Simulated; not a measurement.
# The hydrogen on a lattice site H_F in MgF2 (P4_2/mnm) at charge −1, part 3 of 3

Aim: the structure, spin and electronic states of H_F in MgF2 (P4_2/mnm) with charge −1. The model is a cell of 72 host atoms with 1 F taken out and 1 H put in.

Plane-wave PAW DFT, PBEsol and r2SCAN; relaxation and single points of a defect supercell at fixed charge in a uniform background.

So far. Step 3 (Levels and charges at this geometry): Under PBEsol at the first k-point of a 2×2×2 shifted mesh, the highest filled state is spin up, spread over 69 of 72 atoms, and the lowest empty one, 0.07 eV above it, is spin down, spread over 69 of 72 atoms.

**4. Single point on the relaxed structure, r2SCAN**

Level of this step: plane-wave PAW DFT, r2SCAN; single point of a charged defect supercell on the structure relaxed with PBEsol; PAW set soft_1.

r2SCAN on the same structure is run to see how far the result rests on the functional, though not on the errors that semilocal functionals share; the sampling changes too, to one point at (¼, ¼, ¼), so differences hold both changes. This run also reports how far each state near the gap is spread, and the spin density at the nuclei.

The sampling is now one point at (¼, ¼, ¼).

qm1_M1.r2scan/input.yaml reads:

```yaml
crystal:
  checkpoint: "../qm1_M1.relax.run"
  host: checkpoint
total_charge: -1
basis:
  ecutwfc: 500
  xc_grid: 2
hamiltonian:
  xc: r2scan
  pseudopotentials: { kind: paw, paw: { folder: soft_1 } }
kpoints:
  mp_grid: { grid: [1, 1, 1], shift: [0.25, 0.25, 0.25] }
magnetization:
  spin_polarized: true
  initial_magnetization: 1
  spin_locking: { lock_magnetization: hard }
scf:
  occupations: { method: fermi_dirac, width: 0.01 }
  max_iter: 60
output:
  forces: true
  eigenvalues: true
  charged_corrections:
    epsilon: [2.03, 2.03, 2.06]
    static_epsilon: [5.73, 5.73, 4.84]
    defect_position: [0.401731, 0.598269, 0.5]
  eigenstates: { localisation: true }
  populations: true
  efg: {}
  band_densities: [{ bands: [v1, v1] }, { bands: [c1, c1] }]
  write_density: true
  write_potential: true
  volumetric_format: npy
  elf: true
checkpoint:
  write: "../qm1_M1.r2scan.run"
  compress: false
  write_wavefunctions: false
  write_every: 100000
```

Command:

```sh
dft run input.yaml --threads 4 --pin off --max-ram 7536MiB --backend cpu --events-out ev --progress --plain --runs-dir out
```

Numbers of over 12 decimals in the logs are rounded to 6 here.

What it wrote:

```text
[...]
Warning: This run holds its total moment fixed (magnetization.spin_locking.lock_magnetization: hard) and mixes its density by anderson or broyden (scf.mixing.algorithm, typed or taken by auto). [...]
[...]
Crystal: 72 atoms, lattice volume = 791.292 Å³
Basis set: ecut = 500 eV, 20053 PW (Γ), exchange–correlation on 144×144×144 points (8 copies of the dense FFT grid, shifted against one another)
Bands: 358, of which v1, the nominal top of the filled ones, is band 286 counted from 1 (285 counted from 0)
Symmetry: 1 space group operations
[...]
k-points: 1
[...]
Starting moments: Σ|m| = 1 μB on 72 of 72 sites
[...]
--- Löwdin populations: 72 sites ---
  site symbol       q [e]    m [muB]
     0     Mg      8.3550     0.0383
     1     Mg      8.3565     0.0397
  [... 22 atoms left out ...]
    24     Mg      8.3614     0.0103
  [... 1 atom left out ...]
    26      F      7.8009     0.0035
    27      H      1.7087     0.0105
    28      F      7.8008     0.0034
  [... 3 atoms left out ...]
    32      F      7.8008     0.0034
  [... 1 atom left out ...]
    34      F      7.8009     0.0035
  [... 12 atoms left out ...]
    47      F      7.8012     0.0032
  [... 13 atoms left out ...]
    61     Mg      8.3631     0.0138
  [... 2 atoms left out ...]
    64      F      7.8014     0.0036
  [... 2 atoms left out ...]
    67     Mg      8.3631     0.0138
  [... 4 atoms left out ...]
  spilling = 0.003860 (of n_electrons = 571.000000)
--- Band densities, each state counted as filled ---
  window                                       electrons  max residual (eV)  cut levels
  bands: [v1, v1]                    1.000000 + 1.000000             1.7e-4           0
  bands: [c1, c1]                    1.000000 + 1.000000             2.0e-4           0
[key lines of the parts left out:]
SCF converged after 16 iterations
Magnetization: 1.0000 μB (286.0000 up, 285.0000 down)
Free energy (F): -84432.114432 eV
Fermi energy:    10.153463 (↑ 10.633992, ↓ 6.709849) eV
```

The job ended after 3.6 min (4 threads of Arm Neoverse N1, shared host; peak memory 3.7 GiB).

Under r2SCAN at one point at (¼, ¼, ¼) the largest force component on this structure is 0.02 eV/Å.

Under r2SCAN at one point at (¼, ¼, ¼), the highest filled state is spin up, spread over 69 of 72 atoms, and the lowest empty one, 0.06 eV above it, is spin down, spread over 69 of 72 atoms.

The atoms' spheres hold 0.24 of the 1 μB, none over 0.01 μB.

Isotropic hyperfine couplings from the contact spin densities (Fermi contact term with core polarisation, no dipolar part), the largest:

| atom | isotope | distance from the centre (Å) | contact spin density (e/Å³) | A (MHz) |
| --- | --- | --- | --- | --- |
| F40 | 19F | 7.24 | 0.611 | 380.9 |
| F52 | 19F | 7.23 | 0.611 | 380.7 |
| F5 | 19F | 6.61 | 0.593 | 369.5 |
| F57 | 19F | 6.60 | 0.592 | 369.2 |
| F39 | 19F | 6.60 | 0.586 | 365.4 |

Spin density in the ab plane at fractional z = 0.500, through the centre, with atoms of Mg and F and H within 0.45 Å of it.

Values in units of 1e-3 e/Å³, 13 rows by 16 columns, each cell a mean:
```
 0.4  3.9  1.4  0.8  1.4  1.3  1.2  1.2  0.4  2.8  1.7  0.9  1.9  1.8  1.6  1.5
 0.4  6.6  1.3  0.7  1.5  1.5  1.3  1.1  0.2  4.0  2.4  1.0  2.2  2.3  2.1  1.5
 0.9  0.5  0.7  0.6  0.6  0.9  1.0  1.0  0.8  0.5  0.8  0.9  1.2  2.1  2.2  1.7
 1.4  1.5  1.4  0.6  0.2  0.1  0.5  0.8  1.0  1.3  1.6  1.0  0.9  1.2  1.1  1.1
 0.9  1.4  1.4  0.9  0.2  0.9  4.9  2.4  0.8  1.0  1.4  1.6  1.3  0.4  4.1  0.9
 1.0  1.4  1.2  1.0  0.7  1.9  7.8  2.9  0.3  0.5  0.9  1.3  1.1  0.5  5.9  0.8
 0.8  0.4  0.4  0.9  1.0  0.9  0.9  0.2 -0.1  0.1  0.4  0.8  1.2  0.9  0.7  0.9
 0.3  7.1  1.5  0.7  1.4  1.1  0.7  0.4  0.1  5.8  5.3  0.4  1.5  1.8  1.8  1.4
 0.5  1.8  0.6  1.0  1.4  1.6  1.3  0.9  0.4  2.4  1.1  0.5  1.4  2.1  2.1  1.6
 1.6  1.6  1.7  0.9  1.0  1.3  1.5  1.2  1.1  1.0  1.1  0.8  0.9  1.7  2.0  1.8
 1.5  2.2  2.4  1.7  1.1  0.6  0.5  0.4  1.2  1.7  2.0  1.6  1.2  0.7  0.6  0.6
 1.1  2.0  2.1  2.2  1.4  1.0  8.1  1.9  0.9  1.8  2.0  2.2  1.5  0.8  9.6  1.9
 1.2  1.2  1.2  1.6  1.3  0.4  1.0  0.4  1.1  1.1  1.3  1.7  1.6  0.5  1.4  0.4
```
Columns run along a (9.3 Å), rows up along b (9.3 Å). Atoms in or near the plane, at fractional coordinates: Mg at (0.25, 0.25), F at (0.40, 0.10), F at (0.10, 0.40), Mg at (0.25, 0.75), H at (0.40, 0.60), F at (0.10, 0.90), Mg at (0.75, 0.25), F at (0.90, 0.10), F at (0.60, 0.40), Mg at (0.75, 0.75), F at (0.90, 0.60), F at (0.60, 0.90).

From the caveats of place-levels on the PBEsol run of this state at a 2×2×2 shifted mesh, each cut to its opening words:

- charge −1 (1 μB): it parts from the run at its places by a charge that spreads by about 3.4 Å along one vector (1.6 Å or more is wide), by its potential at epsilon [2.03, 2.03, [...]
- charge −1 (1 μB): a band-filling correction moves a carrier to the host's band edge, which changes its energy by -0.841 eV
- charge −1 (1 μB): its alignment with the host at atomic sites is doubtful: the mean over the far sites moves by -0.0749 eV from their farther parts to their nearer, more than [...]

**5. Results**

* charge: −1
* total moment: 1.00 μB, locked in the input
* energy gained in the first finished relaxation of this state as set up: 0.71 eV, from the randomly displaced start
* largest displacement from the ideal sites (PBEsol): 0.03 Å
* neighbours of H28 (PBEsol): Mg 1.97, Mg 1.97, Mg 1.97, F 2.56, F 2.81, F 2.81, F 2.81, F 2.81, F 2.81, F 2.81, F 2.81, F 2.81 Å
* move of H28 off its site: 0.01 Å
* highest filled state at the first k-point (PBEsol, 2×2×2 shifted mesh): spin up, spread over 69 of 72 atoms
* lowest empty state at the first k-point (PBEsol, 2×2×2 shifted mesh): 0.07 eV above it, spin down, spread over 69 of 72 atoms
* highest filled state at the first k-point (r2SCAN, one point at (¼, ¼, ¼)): spin up, spread over 69 of 72 atoms
* lowest empty state at the first k-point (r2SCAN, one point at (¼, ¼, ¼)): 0.06 eV above it, spin down, spread over 69 of 72 atoms

In words: At charge −1 the cell relaxes by 0.71 eV from its start (a figure that depends in part on that start) in its first finished relaxation; after the last one (PBEsol) atoms stand up to 0.03 Å from the ideal sites; at the first k-point (PBEsol, 2×2×2 shifted mesh) the highest filled state is spread over 69 of 72 atoms and the lowest empty one lies 0.07 eV above it. place-levels (PBEsol) holds charge −1 at 1 μB, and puts (0/−1) at 6.93 eV (with band filling) above the valence top, with a gap of 6.89 eV. The energy fell by 0.715 eV from the randomly displaced start; against the sites as typed, Mg25 ends farthest off, by 0.03 Å, once the mean shift is taken out. Against a neutral run at the same places, place-levels reads the difference in charge as wide (3.41 Å where it is widest against the cell, wide from 1.59 Å); the carrier so read can be that of either run. Under PBEsol at a 2×2×2 shifted mesh, the place-levels run that reads this state adds a band-filling term of -0.84 eV, which it does where it finds carriers beyond a band edge of the host. Under PBEsol the spin or a carrier reads as spread out; as far as it is, those hyperfine couplings shrink as the cell grows and aren't those of a centre alone. Under r2SCAN at one point at (¼, ¼, ¼), the place-levels run that reads this state adds a band-filling term of -0.84 eV, which it does where it finds carriers beyond a band edge of the host. Under r2SCAN the spin or a carrier reads as spread out; as far as it is, those hyperfine couplings shrink as the cell grows and aren't those of a centre alone. Limits (PBEsol results): PBEsol makes the gap too small and tends to spread out bound carriers.

[Logs are printed without paths, hosts, clocks, repeated set-up lines and the standing remarks that a program may print on its own settings, such as how far it seeks lower states.]

[Hosts, paths, dates, database ids (printed as entryN), source tags and the programs' standing remarks are cut or masked in the printed files.]

[A defect's name tells the site on which it was built; relaxed atoms can leave that site.]

[For some hosts the program warned that the k-mesh of the response run may be too coarse for force constants and the static dielectric constant; such warnings are not shown here.]
